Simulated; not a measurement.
# Levels of theory for the phonons of InAs (F-43m)

Which level is worth its cost for the vibrations of InAs (F-43m)?

Calculated with an electronic-structure code; DFT PBEsol, scalar-relativistic, plane waves, PAW, in the first sound run; inputs show where later runs differ.

The database entry behind the starting cell differs from later determinations by our own check (about 0.4 % short), so it need not match the best structure at ambient conditions.

### Step 1. Starting point

It takes space group F-43m (No. 216, cubic). Conventional cell: a = 6.036 Å, b = 6.036 Å, c = 6.036 Å, α = 90.00°, β = 90.00°, γ = 90.00°. Nearest to In lie 4 As at 2.61 Å. Nearest to As lie 4 In at 2.61 Å. Farther neighbours are not listed.

### Step 2. Bringing the structure to rest

Harmonic phonons are second derivatives at a point where the forces vanish, and they are wanted at zero stress, so atoms and cell are relaxed first.

Input file input.yaml:

```yaml
crystal:
  lattice:
    - [0.0, 3.018, 3.018]
    - [3.018, 0.0, 3.018]
    - [3.018, 3.018, 0.0]
  atoms:
    - { symbol: In, position: [0.0, 0.0, 0.0] }
    - { symbol: As, position: [0.25, 0.25, 0.25] }
kpoints:
  mp_grid: { grid: [12, 12, 12] }
hamiltonian:
  xc: pbesol
scf:
  occupations: { method: gaussian, width: 0.1 }
output:
  forces: true
  stress: true
  eigenvalues: true
  write_density: true
  write_potential: true
  elf: true
  volumetric_format: npy
relax:
  adjacent_minimum: "off"
  f_tol: 0.005
  max_steps: 80
  cell: { stress_tol: 0.05 }
```

Command:

```sh
> dft run input.yaml --threads 8 --pin off --max-ram 16384MiB --backend cpu --events-out ev --progress --plain --runs-dir out
```

Numbers of over 12 decimals in the logs are rounded to 6 here.

Output:

```text
Engine: dft, aarch64-unknown-linux-gnu
Pseudopotentials: kind: paw
Pseudopotential: In, paw, valence charge 13, recommended cutoff 420 eV (normal), In.paw
Pseudopotential: As, paw, valence charge 15, recommended cutoff 420 eV (normal), As.paw
Functional definition: PBEsol
  exchange = pbesol_x
  correlation = pbesol_c
Crystal: 2 atoms, lattice volume = 54.978 Å³
Basis set: ecut = 420 eV, 1067 PW (Γ), exchange–correlation on 60×60×60 points (8 copies of the dense FFT grid, shifted against one another)
Bands: 18, of which v1, the nominal top of the filled ones, is band 14 counted from 1 (13 counted from 0)
Symmetry: 24 space group operations
Space group: F-43m (ITA 216), of the structure as read, at distance tolerance 3.8e-5 Å
k-points: 72 of 1728 (time reversal used)
Non-local potential: In, projectors of the file, l = 0: 2, l = 1: 2, l = 2: 2, l = 3: 2
Non-local potential: As, projectors of the file, l = 0: 2, l = 1: 2, l = 2: 3, l = 3: 1
PAW form: soft (Blöchl's): semilocal exchange-correlation on the pseudo side does not see the compensation charge
PAW frozen core: In, regenerated for the run's functional, and the local potential with it (the file was generated under x = pbe(κ = 0.804, μ = 0.219515), c = pbe(β = 0.066725))
PAW frozen core: As, regenerated for the run's functional, and the local potential with it (the file was generated under x = pbe(κ = 0.804, μ = 0.219515), c = pbe(β = 0.066725))
PAW one-centre angular grid: In, 590 points (default); XC on 64 Gauss nodes
PAW one-centre angular grid: As, 590 points (default); XC on 64 Gauss nodes
Initial density: superposition of atomic densities (neutral atoms: chi_scale 0, normalization atom), corrected by the library's trained network
Initial wavefunctions: pseudopotential atomic-orbital guess
Functional: x = pbesol(κ = 0.804, μ = 0.123457), c = pbesol(β = 0.046)
SCF iter   1: F=—  HF=-10338.829463 eV  |F-HF|=—  |Δ(HF+E_count)|=         —  Δρ=4.46e-3  dr2=1.85e-2  ethr=1.77e-3  ⟨swp⟩=5.5  Hψ=6282  notcnv=0
preconditioner: auto → none  [insulator: Δε(μ)=0.764 eV  Ē_g=14.651 eV  σ=0.100 eV  W_gap=0.79  n_scr=14 (ndim 8)  ℏωp=21.2 eV  f_vac=0.106  D(μ)=0.03/eV (n_scr^D=0)  ε∞_Penn≈3.1]
SCF iter   2: F=—  HF=-10338.822333 eV  |F-HF|=—  |Δ(HF+E_count)|=   7.13e-3  Δρ=1.45e-3  dr2=9.78e-4  ethr=6.60e-5  ⟨swp⟩=2.0  Hψ=2429  notcnv=0
SCF iter   3: F=—  HF=-10338.822172 eV  |F-HF|=—  |Δ(HF+E_count)|=   1.60e-4  Δρ=4.87e-4  dr2=1.35e-4  ethr=3.49e-6  ⟨swp⟩=2.0  Hψ=2305  notcnv=0
SCF iter   4: F=—  HF=-10338.822199 eV  |F-HF|=—  |Δ(HF+E_count)|=   2.70e-5  Δρ=2.03e-4  dr2=1.40e-5  ethr=4.80e-7  ⟨swp⟩=2.0  Hψ=1553  notcnv=0
SCF iter   5: F=—  HF=-10338.822213 eV  |F-HF|=—  |Δ(HF+E_count)|=   1.34e-5  Δρ=1.43e-5  dr2=7.35e-8  ethr=5.01e-8  ⟨swp⟩=2.0  Hψ=1538  notcnv=0
SCF iter   6: F=-10338.822213 eV  HF=-10338.822213 eV  |F-HF|=4.23e-9  |Δ(HF+E_count)|=   5.43e-8  Δρ=2.72e-6  dr2=2.94e-9  ethr=2.63e-10  ⟨swp⟩=5.9  Hψ=7641  notcnv=0
SCF 1 converged in 6 iterations: F = -10338.822213 eV  dr2 = 2.94e-9
  greatest PAW one-centre occupation: 0.999 electrons in one spin orbital (limit 2), on the As atom at site 1 (counted from 0), in its partial waves of l = 2
relax step   1: F+E_penalty+E_count = -10338.82221265 eV  Δ(F+E_penalty+E_count) = +0.000e0 eV  max|allowed force component| = 1.122e-16 eV/Å  Δτ_max = 0.0000 Å  P = +1.493 GPa  Ω = 54.978 Å³  (6 SCF iters, dr2 threshold 1.00e-7 eV, accepted)
Crystal: 2 atoms, lattice volume = 56.852 Å³
Basis set: ecut = 420 eV, 1139 PW (Γ), exchange–correlation on 60×60×60 points (8 copies of the dense FFT grid, shifted against one another)
Initial density: handed on by an earlier stage of this run
Initial wavefunctions: those handed on with the density
iter 1 solved again at ethr=3.53e-6 eV; its pass at ethr=3.10e-3 eV (dr2=9.88e-4 eV) is discarded
SCF iter   1: F=—  HF=-10338.827686 eV  |F-HF|=—  |Δ(HF+E_count)|=         —  Δρ=1.08e-3  dr2=9.83e-4  ethr=3.53e-6  ⟨swp⟩=1.8  Hψ=7860  notcnv=0
preconditioner: auto → none  [insulator: Δε(μ)=0.686 eV  Ē_g=14.528 eV  σ=0.100 eV  W_gap=0.81  n_scr=14 (ndim 8)  ℏωp=20.9 eV  f_vac=0.104  D(μ)=0.03/eV (n_scr^D=0)  ε∞_Penn≈3.1]
SCF iter   2: F=—  HF=-10338.827560 eV  |F-HF|=—  |Δ(HF+E_count)|=   1.26e-4  Δρ=4.82e-4  dr2=1.20e-4  ethr=3.51e-6  ⟨swp⟩=2.0  Hψ=1562  notcnv=0
SCF iter   3: F=—  HF=-10338.827574 eV  |F-HF|=—  |Δ(HF+E_count)|=   1.40e-5  Δρ=1.72e-4  dr2=2.04e-5  ethr=4.30e-7  ⟨swp⟩=2.0  Hψ=2301  notcnv=0
SCF iter   4: F=—  HF=-10338.827577 eV  |F-HF|=—  |Δ(HF+E_count)|=   2.60e-6  Δρ=3.73e-5  dr2=5.42e-7  ethr=7.27e-8  ⟨swp⟩=3.0  Hψ=2297  notcnv=0
SCF iter   5: F=-10338.827577 eV  HF=-10338.827577 eV  |F-HF|=2.47e-8  |Δ(HF+E_count)|=   4.65e-7  Δρ=7.79e-6  dr2=2.27e-8  ethr=7.14e-10  ⟨swp⟩=9.5  Hψ=9410  notcnv=0
SCF 2 converged in 5 iterations: F = -10338.827577 eV  dr2 = 2.27e-8
relax step   2: F+E_penalty+E_count = -10338.82757716 eV  Δ(F+E_penalty+E_count) = -5.365e-3 eV  max|allowed force component| = 3.498e-17 eV/Å  Δτ_max = 0.0000 Å  P = -0.452 GPa  Ω = 56.852 Å³  energy of the carried Pulay correction = -3.595e-4 eV  (5 SCF iters, dr2 threshold 2.00e-7 eV, accepted)
Crystal: 2 atoms, lattice volume = 56.405 Å³
iter 1 solved again at ethr=2.33e-7 eV; its pass at ethr=3.10e-3 eV (dr2=6.54e-5 eV) is discarded
SCF iter   1: F=—  HF=-10338.828335 eV  |F-HF|=—  |Δ(HF+E_count)|=         —  Δρ=2.54e-4  dr2=5.22e-5  ethr=2.33e-7  ⟨swp⟩=2.7  Hψ=7308  notcnv=0
preconditioner: auto → none  [insulator: Δε(μ)=0.712 eV  Ē_g=14.559 eV  σ=0.100 eV  W_gap=0.80  n_scr=14 (ndim 8)  ℏωp=21.0 eV  f_vac=0.092  D(μ)=0.03/eV (n_scr^D=0)  ε∞_Penn≈3.1]
SCF iter   2: F=—  HF=-10338.828327 eV  |F-HF|=—  |Δ(HF+E_count)|=   8.61e-6  Δρ=1.11e-4  dr2=6.28e-6  ethr=1.86e-7  ⟨swp⟩=2.0  Hψ=1561  notcnv=0
SCF iter   3: F=—  HF=-10338.828327 eV  |F-HF|=—  |Δ(HF+E_count)|=   3.20e-7  Δρ=3.90e-5  dr2=1.04e-6  ethr=2.24e-8  ⟨swp⟩=2.0  Hψ=2301  notcnv=0
SCF iter   4: F=-10338.828327 eV  HF=-10338.828327 eV  |F-HF|=1.84e-8  |Δ(HF+E_count)|=   3.67e-8  Δρ=8.75e-6  dr2=2.79e-8  ethr=7.14e-10  ⟨swp⟩=9.6  Hψ=9591  notcnv=0
SCF 3 converged in 4 iterations: F = -10338.828327 eV  dr2 = 2.79e-8
  Residual-converged pass: ⟨swp⟩=1.0  Hψ=1586  notcnv=0  max |occ|·‖R‖ = 7.0e-9 eV (tolerance 1.0e-8 eV)  dr2=2.79e-8  dr2_onsite=2.34e-9  max |Δocc| = 9.0e-11
relax step   3: F+E_penalty+E_count = -10338.82832709 eV  Δ(F+E_penalty+E_count) = -7.499e-4 eV  max|allowed force component| = 3.585e-17 eV/Å  Δτ_max = 0.0000 Å  P = -0.021 GPa  Ω = 56.405 Å³  energy of the carried Pulay correction = -2.748e-4 eV  (4 SCF iters, dr2 threshold 2.00e-7 eV, accepted)
Initial wavefunctions: pseudopotential atomic-orbital guess (no wavefunctions were taken with the density)
iter 1 solved again at ethr=3.91e-7 eV; its pass at ethr=3.10e-3 eV (dr2=1.09e-4 eV) is discarded
SCF iter   1: F=—  HF=-10338.828601 eV  |F-HF|=—  |Δ(HF+E_count)|=         —  Δρ=3.67e-5  dr2=1.35e-7  ethr=3.91e-7  ⟨swp⟩=2.0  Hψ=9112  notcnv=0
eigensolver tolerance schedule: the retry pair's looser diagonalisation over-reported the residual by 813.00 of it (diagonalisation noise at 0.11 of the residual, at the tolerance the schedule requests for it); recorded, not acted on — ethr = c·dr2/N_el stays at c = 1.0e-1
preconditioner: auto → none  [insulator: Δε(μ)=0.711 eV  Ē_g=14.560 eV  σ=0.100 eV  W_gap=0.80  n_scr=14 (ndim 8)  ℏωp=21.0 eV  f_vac=0.092  D(μ)=0.03/eV (n_scr^D=0)  ε∞_Penn≈3.1]
SCF iter   2: F=—  HF=-10338.828603 eV  |F-HF|=—  |Δ(HF+E_count)|=   1.65e-6  Δρ=1.68e-5  dr2=3.35e-8  ethr=4.80e-10  ⟨swp⟩=2.0  Hψ=2307  notcnv=0
SCF iter   3: F=—  HF=-10338.828603 eV  |F-HF|=—  |Δ(HF+E_count)|=   2.75e-7  Δρ=5.17e-6  dr2=2.58e-9  ethr=1.20e-10  ⟨swp⟩=2.0  Hψ=1585  notcnv=0
SCF iter   4: F=—  HF=-10338.828603 eV  |F-HF|=—  |Δ(HF+E_count)|=   2.66e-8  Δρ=5.06e-7  dr2=7.91e-11  ethr=9.22e-12  ⟨swp⟩=2.0  Hψ=2304  notcnv=0
SCF iter   5: F=—  HF=-10338.828603 eV  |F-HF|=—  |Δ(HF+E_count)|=  1.33e-10  Δρ=2.18e-7  dr2=2.85e-11  ethr=1.00e-12  ⟨swp⟩=6.0  Hψ=5802  notcnv=0
SCF iter   6: F=-10338.828603 eV  HF=-10338.828603 eV  |F-HF|=0.00e0  |Δ(HF+E_count)|=  3.64e-12  Δρ=4.45e-8  dr2=6.69e-13  ethr=1.00e-12  ⟨swp⟩=5.9  Hψ=5317  notcnv=0
SCF 4 converged in 6 iterations: F = -10338.828603 eV  dr2 = 6.69e-13
relax step   4: F+E_penalty+E_count = -10338.82860338 eV  Δ(F+E_penalty+E_count) = -2.763e-4 eV  max|allowed force component| = 3.036e-17 eV/Å  Δτ_max = 0.0000 Å  P = -0.022 GPa  Ω = 56.405 Å³  stress off target by 2.16e-2 GPa  SCF on the basis re-selected at this cell (its energy is not comparable with the rows above)  (6 SCF iters)
basis re-selected at this cell: Δ(F+E_penalty+E_count) = -2.763e-4 eV, ΔP = -0.001 GPa vs the last step (what re-selecting the basis moved, of the pressure what is left beyond the Pulay correction that the steps carried, after the strain that the cell walked since its last selection, with what the two solves' SCF thresholds leave and, on support functions, any second-order correction that the steps lacked; it is no m [...]
SCF converged after 6 iterations
Free energy (F): -10338.828603 eV
Harris-Foulkes:  -10338.828603 eV  (|F-HF|=0.00e0)
Internal energy: -10338.828450 eV  (E = F + TS)
E sigma→0 (E₀):  -10338.828527 eV
Entropy (-TS):   -0.000153 eV (-0.077 meV/atom)
Fermi energy:    7.501866 eV
--- Per-component energies (eV) ---
  E_band       = -322.129371
  E_kinetic    = 346.678511
  E_local      = -3304.731912  (includes V_loc(G=0)·N_el)
  E_nonlocal   = -299.781061
  E_hartree    = 1593.582070
  E_xc         = -291.823862
  E_vxc        = -178.735976  (∫ρ·V_xc dr)
  E_paw        = -5877.655341  (= ΣΔE_a)
  E_vpaw       = -72.723088  (= ΣTr[D̂ρ^β])
  E_aug_tail   = 0.000034  (compensation charges beyond the density's cutoff)
  E_ewald      = -2506.299220
  E_core_change = 1.202331  (= ΣΔE_core)
  E_smearing   = -0.000153  (= −TS)
  E_closure    = -0.000000  (closes the sum)
  Σ components = -10338.828603   (vs F -10338.828603, Δ=0.00e0)
--- Forces (eV/Å), atoms counted from 1 ---
  atom   1  In     0.00000000    -0.00000000    -0.00000000
  atom   2  As    -0.00000000     0.00000000     0.00000000
  max |Σ_I F_I| component: 5.03e-17 eV/Å
--- Stress (GPa, compression-positive) ---
       -0.021644       0.000000       0.000000
        0.000000      -0.021644       0.000000
        0.000000       0.000000      -0.021644
  P = ⅓ Tr σ = -0.0216 GPa (-0.216 kbar)
--- Band table (eV; the first three rows and the last of 72) ---
  k-point 0: bands = [... 10 lower, -4.3223, 7.0516, 7.4412, 7.4412, 7.4412, 11.3005, 11.3005, 11.3005]
  k-point 1: bands = [... 10 lower, -4.2518, 6.0976, 7.3521, 7.3521, 8.1527, 11.3146, 11.4330, 11.4330]
  k-point 2: bands = [... 10 lower, -4.0481, 4.9017, 7.1352, 7.1352, 8.5671, 11.6536, 11.7362, 11.7362]
  k-point 71: bands = [... 10 lower, -2.3328, 1.7939, 4.5434, 4.6269, 11.5382, 11.6487, 12.3163, 13.4182]
--- Relaxed structure (3 steps of the walk, 3 accepted, 1 SCFs on fresh bases) ---
  F+E_penalty+E_count = -10338.82860338 eV   max|allowed force component| = 3.036e-17 eV/Å   (the final SCF, on the basis selected at the relaxed cell)
  cell:  # Å, volume = 56.4049 Å³
    - [0, 3.043890, 3.043890]
    - [3.043890, 0, 3.043890]
    - [3.043890, 3.043890, 0]
  atoms:
    - { symbol: In, position: [0, 0, 0] }
    - { symbol: As, position: [0.25, 0.25, 0.25] }
```

Run time: 8.1 s. Hardware: 8 threads of Arm Neoverse N1, shared host; peak memory 0.51 GiB.

Step by step:

```
step  energy less that of the first step (eV)  largest force component (eV/Å)  pressure (GPa)  volume (Å³)
   1                                   0.0000                          0.0000            1.49        54.98
   2                                  -0.0054                          0.0000           -0.45        56.85
   3                                  -0.0061                          0.0000           -0.02        56.40
  4*                                  -0.0064                          0.0000           -0.02        56.40
```

Relaxation steps marked * repeat the geometry before them on a plane-wave basis chosen anew for their cell, so energy and pressure can jump there.

Forces are held to the 24 operations that the run works with; a distortion that breaks them can't arise in this run.

```
conventional cell, symmetrised  before  after  change
                         a (Å)   6.036  6.088  +0.9 %
                         b (Å)   6.036  6.088  +0.9 %
                         c (Å)   6.036  6.088  +0.9 %
              volume (Å³/atom)   27.49  28.20  +2.6 %
```

Final coordinates:

```xyz
2
Lattice="0.0000 3.0439 3.0439 3.0439 0.0000 3.0439 3.0439 3.0439 0.0000" Properties=species:S:1:pos:R:3 pbc="T T T"
In    0.0000    0.0000    0.0000
As    1.5219    1.5219    1.5219
```

Numbers from this step:

| Property | Result |
| --- | --- |
| pressure | -0.02164 GPa |
| volume per atom | 28.20 Å³ |
| gap on the k-mesh | 0 eV |

Electrostatic potential energy in the ac plane of a cell with a along [110], b along [-110] and c along [001] of the cube at fractional y = 0.000, with atoms of In and As within 0.2 Å of it. With pseudopotentials it is smooth inside the atoms' cores, unlike the true potential.

Ten even steps from '0' (-35 eV) to '9' (12 eV), each cell a mean:
```
004888888610004888888610
136876668742136876668742
678757866886678757866886
998669985899998669985899
999769975899999769975899
999865657999999865657999
999987789999999987789999
999999999999999999999999
999999999999999999999999
999999999999999999999999
999999999999999999999999
999999999999999999999999
889999999988889999999988
458999999864458999999864
015899999730015899999730
003799998610003799998610
```
Columns run along a (8.6 Å; values clipped at the 3rd and 97th percentile), rows up along c (6.1 Å), edges of the conventional cell, whose origin can differ from the input's. Atoms in or near the plane, at fractional coordinates: In at (0.50, 0.00), In at (0.00, 0.00), As at (0.75, 0.75), As at (0.25, 0.75).

Valence density in the ac plane of a cell with a along [110], b along [-110] and c along [001] of the cube at fractional y = 0.000, with atoms of In and As within 0.2 Å of it. It is the smooth field of the valence electrons, not physical close to the nuclei.

Values in e/Å³, 9 rows by 16 columns, each cell a mean:
```
 5  1  0  0  0  0  1  4  5  1  0  0  0  0  1  4
 0  0  1  6  9  1  0  0  0  0  1  6  9  1  0  0
 0  0  1  9 15  2  0  0  0  0  1  9 15  2  0  0
 0  0  0  1  1  0  0  0  0  0  0  1  1  0  0  0
 0  0  0  0  0  0  0  0  0  0  0  0  0  0  0  0
 0  0  0  0  0  0  0  0  0  0  0  0  0  0  0  0
 0  0  0  0  0  0  0  0  0  0  0  0  0  0  0  0
 1  0  0  0  0  0  0  1  1  0  0  0  0  0  0  1
 8  2  0  0  0  0  1  6  8  2  0  0  0  0  1  6
```
Columns run along a (8.6 Å), rows up along c (6.1 Å), edges of the conventional cell, whose origin can differ from the input's. Atoms in or near the plane, at fractional coordinates: In at (0.50, 0.00), In at (0.00, 0.00), As at (0.75, 0.75), As at (0.25, 0.75).

ELF in the ac plane of a cell with a along [110], b along [-110] and c along [001] of the cube at fractional y = 0.000, with atoms of In and As within 0.2 Å of it. It is the smooth field of the valence electrons, not physical close to the nuclei.

Ten even steps from '0' (0.01) to '9' (0.71), each cell a mean:
```
013478886320013478886320
233799899532233799899532
336996589843336996589843
348973259963348973259963
137874368852137874368852
025787788631025787788631
003689987410003689987410
001357764200001357764200
000023321000000023321000
000000000000000000000000
100000000001100000000001
221000000112221000000112
332100001223332100001223
333210012333333210012333
123321123331123321123331
013345543320013345543320
```
Columns run along a (8.6 Å), rows up along c (6.1 Å), edges of the conventional cell, whose origin can differ from the input's. Atoms in or near the plane, at fractional coordinates: In at (0.50, 0.00), In at (0.00, 0.00), As at (0.75, 0.75), As at (0.25, 0.75).

In this step the volume went from 27.49 to 28.20 Å³/atom.

### Step 3. Relaxing to small forces for the phonons

Phonons need a cell at rest on their own settings, so the relaxation is repeated with tight tolerances on forces and stress on the k mesh and occupations of the first response run.

Input file input.yaml:

```yaml
crystal:
  lattice:
    - [0.0, 3.0438898045, 3.0438898045]
    - [3.0438898045, 0.0, 3.0438898045]
    - [3.0438898045, 3.0438898045, 0.0]
  atoms:
    - { symbol: In, position: [0.0, 0.0, 0.0] }
    - { symbol: As, position: [0.25, 0.25, 0.25] }
kpoints:
  mp_grid: { grid: [12, 12, 12] }
hamiltonian:
  xc: pbesol
scf:
  occupations: { method: methfessel_paxton, width: 0.2 }
output:
  forces: true
  stress: true
  eigenvalues: true
relax:
  adjacent_minimum: "off"
  f_tol: 0.001
  max_steps: 60
  cell: { stress_tol: 0.01 }
```

Output:

```text
[...]
Crystal: 2 atoms, lattice volume = 56.405 Å³
Basis set: ecut = 420 eV, 1067 PW (Γ), exchange–correlation on 60×60×60 points (8 copies of the dense FFT grid, shifted against one another)
Bands: 18, of which v1, the nominal top of the filled ones, is band 14 counted from 1 (13 counted from 0)
Symmetry: 24 space group operations
[...]
k-points: 72 of 1728 (time reversal used)
[...]
k-point 71: bands = [... 10 lower, -2.3266, 1.7991, 4.5484, 4.6319, 11.5480, 11.6563, 12.3252, 13.4259]
--- Relaxed structure (2 steps of the walk, 2 accepted, 1 SCFs on fresh bases) ---
[...]
cell:  # Å, volume = 56.3730 Å³
    - [0, 3.043315, 3.043315]
    - [3.043315, 0, 3.043315]
    - [3.043315, 3.043315, 0]
  atoms:
    - { symbol: In, position: [0, 0, 0] }
    - { symbol: As, position: [0.25, 0.25, 0.25] }
[key lines of the parts left out:]
SCF converged after 5 iterations
Free energy (F): -10338.828318 eV
Fermi energy:    7.492524 eV
P = ⅓ Tr σ = 0.0086 GPa (0.086 kbar)
```

Run time: 5.5 s. Hardware: 8 threads; peak memory 0.5 GiB.

Little changed from the start: no atom moved by 0.005 Å and no cell edge by 0.1 %.

This step gave:

| Quantity | Value |
| --- | --- |
| pressure | 0.008592 GPa |
| volume per atom | 28.19 Å³ |

The forces vanish by symmetry and the pressure is 0.009 GPa, within the tolerances set. The cell now holds 28.19 Å³/atom.

[end of part 1 of 3]

[Logs are printed without paths, hosts, clocks, repeated set-up lines and the standing remarks that a program may print on its own settings, such as how far it seeks lower states.]

[Hosts, paths, dates, database ids (printed as entryN), source tags and the programs' standing remarks are cut or masked in the printed files.]
